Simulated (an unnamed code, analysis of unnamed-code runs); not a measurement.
# V_Br in LiBr (Fm-3m), charge 0

Aim: the structure, spin and electronic states of V_Br in LiBr (Fm-3m) with charge 0. The model is a cell of 54 host atoms with 1 Br taken out.

Main program and level: unnamed code; plane-wave PAW DFT, LDA; relaxation and single points of a defect supercell.

### 1. The structure

The cell holds 53 atoms: 27 Li and 26 Br. Cell: a = 11.265 Å, b = 11.265 Å, c = 11.265 Å, α = 60.0°, β = 60.0°, γ = 60.0°. It derives from LiBr (space group Fm-3m). Nearest the centre at fractional (0.500, 0.500, 0.500): Li28 at 2.66 Å, Li32 at 2.66 Å, Li44 at 2.66 Å, Li34 at 2.66 Å, Li50 at 2.66 Å, Li46 at 2.66 Å, Br12 at 3.75 Å, Br16 at 3.75 Å.

As a file:

```xyz
53
Lattice="0.0000 7.9654 7.9654 7.9654 0.0000 7.9654 7.9654 7.9654 0.0000" Properties=species:S:1:pos:R:3 pbc="T T T"
Li    0.0000    0.0000    0.0000
Br    2.6551    2.6551    2.6551
Li    2.6551    2.6551    0.0000
Br    5.3103    5.3103    2.6551
Li    5.3103    5.3103    0.0000
Br    7.9654    7.9654    2.6551
Li    2.6551    0.0000    2.6551
Br    5.3103    2.6551    5.3103
Li    5.3103    2.6551    2.6551
Br    7.9654    5.3103    5.3103
Li    7.9654    5.3103    2.6551
Br   10.6205    7.9654    5.3103
Li    5.3103    0.0000    5.3103
Br    7.9654    2.6551    7.9654
Li    7.9654    2.6551    5.3103
Br   10.6205    5.3103    7.9654
Li   10.6205    5.3103    5.3103
Br   13.2757    7.9654    7.9654
Li    0.0000    2.6551    2.6551
Br    2.6551    5.3103    5.3103
Li    2.6551    5.3103    2.6551
Br    5.3103    7.9654    5.3103
Li    5.3103    7.9654    2.6551
Br    7.9654   10.6205    5.3103
Li    2.6551    2.6551    5.3103
Br    5.3103    5.3103    7.9654
Li    5.3103    5.3103    5.3103
Li    7.9654    7.9654    5.3103
Br   10.6205   10.6205    7.9654
Li    5.3103    2.6551    7.9654
Br    7.9654    5.3103   10.6205
Li    7.9654    5.3103    7.9654
Br   10.6205    7.9654   10.6205
Li   10.6205    7.9654    7.9654
Br   13.2757   10.6205   10.6205
Li    0.0000    5.3103    5.3103
Br    2.6551    7.9654    7.9654
Li    2.6551    7.9654    5.3103
Br    5.3103   10.6205    7.9654
Li    5.3103   10.6205    5.3103
Br    7.9654   13.2757    7.9654
Li    2.6551    5.3103    7.9654
Br    5.3103    7.9654   10.6205
Li    5.3103    7.9654    7.9654
Br    7.9654   10.6205   10.6205
Li    7.9654   10.6205    7.9654
Br   10.6205   13.2757   10.6205
Li    5.3103    5.3103   10.6205
Br    7.9654    7.9654   13.2757
Li    7.9654    7.9654   10.6205
Br   10.6205   10.6205   13.2757
Li   10.6205   10.6205   10.6205
Br   13.2757   13.2757   13.2757
```

The host's dielectric constants go in as inputs: 3.56 for the electrons alone, 12.63 with the ions, from a response run on this crystal (DFPT, PBEsol) at that run's own cell.

The cell's shortest repeat is 11.3 Å.

The total moment is held at 1 μB.

### 2. Relaxing the atoms, LDA

Random displacements of about 0.05 Å break the site symmetry at the start, so that the relaxation can reach a distorted minimum if there is one. Forces are taken at the zone centre alone. The electron count is odd, so at least one spin is unpaired; this run locks the moment at 1 μB.

The input, q0_M1.relax_smeared/input.yaml:

```yaml
crystal:
  lattice:
    - [0.0, 2.65513697, 2.65513697]
    - [2.65513697, 0.0, 2.65513697]
    - [2.65513697, 2.65513697, 0.0]
  atoms:
    - { symbol: Li, position: [0.0, 0.0, 0.0] }
    - { symbol: Br, position: [0.5, 0.5, 0.5] }
  supercell: [3, 3, 3]
  defects: [{ vacancy: 27 }]
basis:
  ecutwfc: 420
  xc_grid: 2
hamiltonian:
  xc: lda
kpoints:
  mp_grid: { grid: [1, 1, 1] }
magnetization:
  spin_polarized: true
  initial_magnetization: 1
  spin_locking: { lock_magnetization: hard }
scf:
  occupations: { method: fermi_dirac, width: 0.01 }
  max_iter: 60
output:
  forces: true
  charged_corrections: { epsilon: 3.56, static_epsilon: 12.63 }
relax:
  f_tol: 0.01
  max_steps: 80
  random_displacement: { amplitude: 0.05, seed: 8 }
checkpoint:
  write: "../q0_M1.relax_smeared.run"
  compress: false
  write_wavefunctions: true
  write_every: 100000
```

The run is started by

```sh
$ dft run input.yaml --threads 4 --pin off --max-ram 7536MiB --backend cpu --events-out ev --progress --plain --runs-dir out
```

Numbers of over 12 decimals in the logs are rounded to 6 here.

The log of the run:

```text
[... repeated set-up lines and file paths are left out, and long positions are rounded to six places ...]
Engine: dft, x86_64-unknown-linux-gnu
Pseudopotentials: kind: paw
Pseudopotential: Li, paw, valence charge 3, recommended cutoff 420 eV (normal), Li.paw
Pseudopotential: Br, paw, valence charge 7, recommended cutoff 420 eV (normal), Br.paw
Functional definition: SPW92
  exchange = slater_x
  correlation = pw_c
Crystal: 53 atoms, lattice volume = 1010.775 Å³
Basis set: ecut = 420 eV, 19795 PW (Γ), exchange–correlation on 160×160×160 points (8 copies of the dense FFT grid, shifted against one another)
Bands: 185, of which v1, the nominal top of the filled ones, is band 132 counted from 1 (131 counted from 0)
Symmetry: 1 space group operations
k-points: 1
Non-local potential: Li, projectors of the file, l = 0: 3, l = 1: 2, l = 2: 1
Non-local potential: Br, projectors of the file, l = 0: 2, l = 1: 2, l = 2: 2
PAW form: soft (Blöchl's): semilocal exchange-correlation on the pseudo side does not see the compensation charge
PAW frozen core: Br, regenerated for the run's functional, and the local potential with it (the file was generated under x = pbe(κ = 0.804, μ = 0.219515), c = pbe(β = 0.066725))
PAW one-centre angular grid: Li, 110 points (default); XC on 64 Gauss nodes
PAW one-centre angular grid: Br, 110 points (default); XC on 64 Gauss nodes
Initial density: superposition of atomic densities (chi_scale 0.1, normalization cell, long waves kept (reshape's long-wave potential 0.15 eV rms))
Starting moments: Σ|m| = 1 μB on 53 of 53 sites
Initial wavefunctions: pseudopotential atomic-orbital guess
Functional: x = slater, c = lda
iter 1 solved again at ethr=1.66e-3 eV; its pass at ethr=3.10e-3 eV (dr2=4.36e0 eV) is discarded
SCF iter   1: F=—  HF=-75565.046588 eV  |F-HF|=—  |Δ(HF+E_count)|=         —  Δρ=1.19e-2 (↑9.55e-3 ↓1.19e-2)  dr2=4.38e0  dr2_m=4.28e-2  M=1.000 μB ∫|m|=1.006 μB  β_m=0.30  ethr=1.66e-3  ⟨swp⟩=17.0  Hψ=2942  notcnv=0  defer=2
preconditioner: auto → Resta (q_TF=auto, 2.180 Å⁻¹)  ε∞=3.2  [insulator: Δε(μ)=2.076 eV  Ē_g=11.475 eV  σ=0.010 eV  W_gap=1.00  n_scr=168 (ndim 8)  ℏωp=16.9 eV  f_vac=0.000  D(μ)=0.00/eV (n_scr^D=0)  ε∞_Penn≈3.2]
spin=Collinear: Resta preconditioning applied to the charge; magnetization (m = ρ↑ − ρ↓) channel mixes plain (no charge-response kernel on spin).
SCF iter   2: F=—  HF=-75564.527788 eV  |F-HF|=—  |Δ(HF+E_count)|=   5.19e-1  Δρ=8.75e-3 (↑7.13e-3 ↓8.75e-3)  dr2=2.45e0  dr2_m=2.20e-2  M=1.000 μB ∫|m|=1.007 μB  β_m=0.65  ethr=1.66e-3  ⟨swp⟩=2.0  Hψ=428  notcnv=0  defer=37
SCF iter   3: F=—  HF=-75563.791962 eV  |F-HF|=—  |Δ(HF+E_count)|=   7.36e-1  Δρ=8.11e-4 (↑7.77e-4 ↓8.11e-4)  dr2=3.27e-2  dr2_m=6.59e-5  M=1.000 μB ∫|m|=1.034 μB  β_m=0.82  ethr=9.32e-4  ⟨swp⟩=2.5  Hψ=463  notcnv=0  defer=69
SCF iter   4: F=—  HF=-75563.798341 eV  |F-HF|=—  |Δ(HF+E_count)|=   6.38e-3  Δρ=1.99e-4 (↑1.99e-4 ↓1.97e-4)  dr2=2.03e-3  dr2_m=3.57e-6  M=1.000 μB ∫|m|=1.033 μB  β_m=0.82  ethr=1.24e-5  ⟨swp⟩=3.5  Hψ=650  notcnv=0  defer=90
SCF iter   5: F=—  HF=-75563.800070 eV  |F-HF|=—  |Δ(HF+E_count)|=   1.73e-3  Δρ=6.50e-5 (↑5.44e-5 ↓6.50e-5)  dr2=1.48e-4  dr2_m=1.53e-6  M=1.000 μB ∫|m|=1.032 μB  β_m=0.91  ethr=7.71e-7  ⟨swp⟩=2.5  Hψ=493  notcnv=0  defer=90
SCF iter   6: F=—  HF=-75563.800191 eV  |F-HF|=—  |Δ(HF+E_count)|=   1.21e-4  Δρ=7.92e-6 (↑6.93e-6 ↓7.92e-6)  dr2=5.04e-6  dr2_m=1.87e-8  M=1.000 μB ∫|m|=1.032 μB  β_m=0.95  ethr=5.63e-8  ⟨swp⟩=2.0  Hψ=483  notcnv=0  defer=90
SCF iter   7: F=-75563.800192 eV  HF=-75563.800192 eV  |F-HF|=3.27e-7  |Δ(HF+E_count)|=   8.61e-7  Δρ=2.05e-6 (↑1.99e-6 ↓2.05e-6)  dr2=5.37e-7  dr2_m=3.08e-10  M=1.000 μB ∫|m|=1.032 μB  ethr=9.51e-10  ⟨swp⟩=4.5  Hψ=1058  notcnv=0
SCF 1 converged in 7 iterations: F = -75563.800192 eV  dr2 = 5.37e-7
  greatest PAW one-centre occupation: 1.000 electrons in one spin orbital (limit 2), on the Li atom at site 41 (counted from 0), in its partial waves of l = 0
relax step   1: F+E_penalty+E_count = -75563.80019162 eV  Δ(F+E_penalty+E_count) = +0.000e0 eV  max|allowed force component| = 1.705e-1 eV/Å  Δτ_max = 0.0000 Å  (7 SCF iters, dr2 threshold 2.50e-6 eV, accepted)
[... the SCF cycles and remarks between the steps are left out from here to the last step ...]
relax step   2: F+E_penalty+E_count = -75563.85068616 eV  Δ(F+E_penalty+E_count) = -5.049e-2 eV  max|allowed force component| = 1.822e-1 eV/Å  Δτ_max = 0.1110 Å  (7 SCF iters, dr2 threshold 1.82e-6 eV, accepted)
relax step   3: F+E_penalty+E_count = -75563.95262171 eV  Δ(F+E_penalty+E_count) = -1.019e-1 eV  max|allowed force component| = 6.358e-3 eV/Å  Δτ_max = 0.0860 Å  (5 SCF iters, dr2 threshold 2.07e-6 eV, accepted)
iter 1 solved again at ethr=3.96e-10 eV; its pass at ethr=3.10e-3 eV (dr2=1.04e-6 eV) is discarded
SCF iter   1: F=—  HF=-75563.952622 eV  |F-HF|=—  |Δ(HF+E_count)|=         —  Δρ=5.54e-6 (↑5.38e-6 ↓5.54e-6)  dr2=1.04e-6  dr2_m=3.42e-9  M=1.000 μB ∫|m|=1.033 μB  β_m=0.30  ethr=3.96e-10  ⟨swp⟩=1.0  Hψ=1028  notcnv=0  defer=90
SCF iter   2: F=—  HF=-75563.952622 eV  |F-HF|=—  |Δ(HF+E_count)|=   8.48e-8  Δρ=4.15e-6 (↑4.03e-6 ↓4.15e-6)  dr2=6.18e-7  dr2_m=1.89e-9  M=1.000 μB ∫|m|=1.033 μB  β_m=0.65  ethr=3.95e-10  ⟨swp⟩=1.0  Hψ=280  notcnv=0  defer=90
SCF iter   3: F=-75563.952622 eV  HF=-75563.952622 eV  |F-HF|=6.82e-9  |Δ(HF+E_count)|=   1.17e-7  Δρ=3.86e-7 (↑3.82e-7 ↓3.86e-7)  dr2=1.46e-8  dr2_m=1.01e-11  M=1.000 μB ∫|m|=1.033 μB  ethr=3.80e-11  ⟨swp⟩=2.5  Hψ=997  notcnv=0
SCF 4 converged in 3 iterations: F = -75563.952622 eV  dr2 = 1.46e-8
relax step   4: F+E_penalty+E_count = -75563.95262184 eV  Δ(F+E_penalty+E_count) = -1.237e-7 eV  max|allowed force component| = 6.385e-3 eV/Å  Δτ_max = 0.0000 Å  (3 SCF iters, accepted)
NSCF: frozen V_eff on 1 k-points
the band table was solved once a step of the walk had ended and its energy, with any forces and stress, was formed, with the checks that follow a solve (2055 applications of the Hamiltonian). They found nothing against the state; [...]
SCF converged after 3 iterations
Magnetization: 1.0000 μB (132.0000 up, 131.0000 down)
Absolute magnetization: 1.0352 μB (∫|ρ↑−ρ↓|, with the PAW one-centre terms)
Spin contamination: 0.0010 ħ² per cell (⟨S²⟩ above its minimum at these occupations)
Per-site moments (μB) at R_I (Å): [(0.000237238, 1.094517), (0.000243233, 1.094071), (0.00253082, 1.094111), [... 50 left out ...]
Free energy (F): -75563.952622 eV
Harris-Foulkes:  -75563.952622 eV  (|F-HF|=6.82e-9)
Internal energy: -75563.952622 eV  (E = F + TS)
E sigma→0 (E₀):  -75563.952622 eV
Fermi energy:    6.271395 (↑ 6.867071, ↓ 4.576593) eV
--- Per-component energies (eV) ---
  E_band       = -2595.098275
  E_kinetic    = 4121.175503
  E_local      = -8135.829326  (includes V_loc(G=0)·N_el)
  E_nonlocal   = 981.220152
  E_hartree    = 2104.477571
  E_xc         = -7115.935194
  E_vxc        = -3146.505592  (∫ρ·V_xc dr)
  E_paw        = -56676.081388  (= ΣΔE_a)
  E_vpaw       = -624.114534  (= ΣTr[D̂ρ^β])
  E_aug_tail   = -0.000097  (compensation charges beyond the density's cutoff)
  E_ewald      = -10848.349137
  E_core_change = 5.369294  (= ΣΔE_core)
  E_smearing   = -0.000000  (= −TS)
  E_closure    = 0.000000  (closes the sum)
  Σ components = -75563.952622   (vs F -75563.952622, Δ=0.00e0)
--- Forces (eV/Å), atoms counted from 1 ---
  atom   1  Li    -0.00353212     0.00042296    -0.00340345
  atom   2  Br    -0.00249460    -0.00250622     0.00140900
  [... 9 atoms left out ...]
  atom  12  Br     0.00189335    -0.00039816    -0.00113916
  [... 3 atoms left out ...]
  atom  16  Br     0.00519429     0.00262611    -0.00236226
  [... 11 atoms left out ...]
  atom  28  Li    -0.00007610     0.00102261     0.00103989
  atom  29  Br     0.00300973     0.00273774     0.00042188
  [... 1 atom left out ...]
  atom  31  Br    -0.00386321     0.00082334     0.00129521
  atom  32  Li     0.00356768     0.00181181    -0.00100261
  [... 1 atom left out ...]
  atom  34  Li    -0.00304287    -0.00168754     0.00037284
  [... 9 atoms left out ...]
  atom  44  Li    -0.00023089     0.00387123     0.00367716
  [... 1 atom left out ...]
  atom  46  Li     0.00379356    -0.00242459     0.00246900
  [... 3 atoms left out ...]
  atom  50  Li     0.00162103     0.00248229    -0.00171820
  [... 3 atoms left out ...]
  max |Σ_I F_I| component: 4.99e-6 eV/Å
--- Band table (eV) ---
  k-point 0 ↑: bands = ["-40.7159", "-40.7150", "-40.7148", "-40.7143", [... 177 left out ...] "11.2923", "11.2933", "11.3769", "12.1019"]
  k-point 0 ↓: bands = ["-40.7155", "-40.7148", "-40.7147", "-40.7142", [... 177 left out ...] "11.3466", "11.3476", "11.5908", "12.1064"]
--- Relaxed structure (4 steps of the walk, 4 accepted, 0 SCFs on fresh bases) ---
  F+E_penalty+E_count = -75563.95262184 eV   max|allowed force component| = 6.385e-3 eV/Å
  atoms:
    - { symbol: Li, position: [0.000265, -0.000131, 4.213331652706042e-5] }
    - { symbol: Br, position: [0.166985, 0.165910, 0.167126] }
    [... 9 atoms left out ...]
    - { symbol: Br, position: [0.168751, 0.499277, 0.831841] }
    [... 3 atoms left out ...]
    - { symbol: Br, position: [0.169071, 0.830793, 0.499817] }
    [... 11 atoms left out ...]
    - { symbol: Li, position: [0.333349, 0.332852, 0.666725] }
    - { symbol: Br, position: [0.500542, 0.499000, 0.831743] }
    [... 1 atom left out ...]
    - { symbol: Br, position: [0.500167, 0.831319, 0.168487] }
    - { symbol: Li, position: [0.333803, 0.666098, 0.332811] }
    [... 1 atom left out ...]
    - { symbol: Li, position: [0.333441, 0.665954, 0.667454] }
    [... 9 atoms left out ...]
    - { symbol: Li, position: [0.666668, 0.332601, 0.333499] }
    [... 1 atom left out ...]
    - { symbol: Li, position: [0.667610, 0.331950, 0.666787] }
    [... 3 atoms left out ...]
    - { symbol: Li, position: [0.667196, 0.666429, 0.332938] }
    [... 3 atoms left out ...]
```

Wall time 25 s (4 threads of Intel Xeon Platinum 8259CL at 2.50GHz (Skylake/Cascade Lake), shared host); peak memory 1.6 GiB.

The steps of the relaxation:

```tsv
step	energy less that of the first step (eV)	largest force component (eV/Å)
1	0.0000	0.1705
2	-0.0505	0.1822
3	-0.1524	0.0064
4	-0.1524	0.0064
```

The atoms that moved most (Å, from the sites as typed, ahead of the random displacement, the mean shift of all atoms taken out):

```tsv
atom	dx	dy	dz	length
Br16	-0.018	0.014	0.001	0.023
Br33	-0.014	0.002	-0.017	0.022
Br29	-0.017	-0.012	-0.002	0.021
Br45	0.002	-0.015	-0.014	0.021
Br24	0.001	-0.016	0.013	0.021
Br43	0.014	0.000	-0.014	0.020
Br26	0.013	0.014	0.002	0.020
Br12	-0.014	0.001	0.013	0.019
```

The largest force component ends at 0.0064 eV/Å, within the tolerance of 0.01 eV/Å. The energy fell by 0.15 eV, counted from the randomly displaced start.

The atoms nearest to the centre after the run:

```tsv
atom	distance (Å)
Li32	2.656
Li34	2.656
Li50	2.657
Li28	2.659
Li44	2.660
Li46	2.664
Br16	3.727
Br33	3.729
Br31	3.733
Br29	3.734
Br12	3.735
Br10	3.735
Br26	3.736
Br45	3.736
Br43	3.736
Br24	3.739
```

[end of part 1 of 2]

[Logs are printed without paths, hosts, clocks, repeated set-up lines and the standing remarks that a program may print on its own settings, such as how far it seeks lower states.]

[Hosts, paths, dates, database ids (printed as entryN), source tags and the programs' standing remarks are cut or masked in the printed files.]

[A defect's name tells the site on which it was built; relaxed atoms can leave that site.]

[For some hosts the program warned that the k-mesh of the response run may be too coarse for force constants and the static dielectric constant; such warnings are not shown here.]
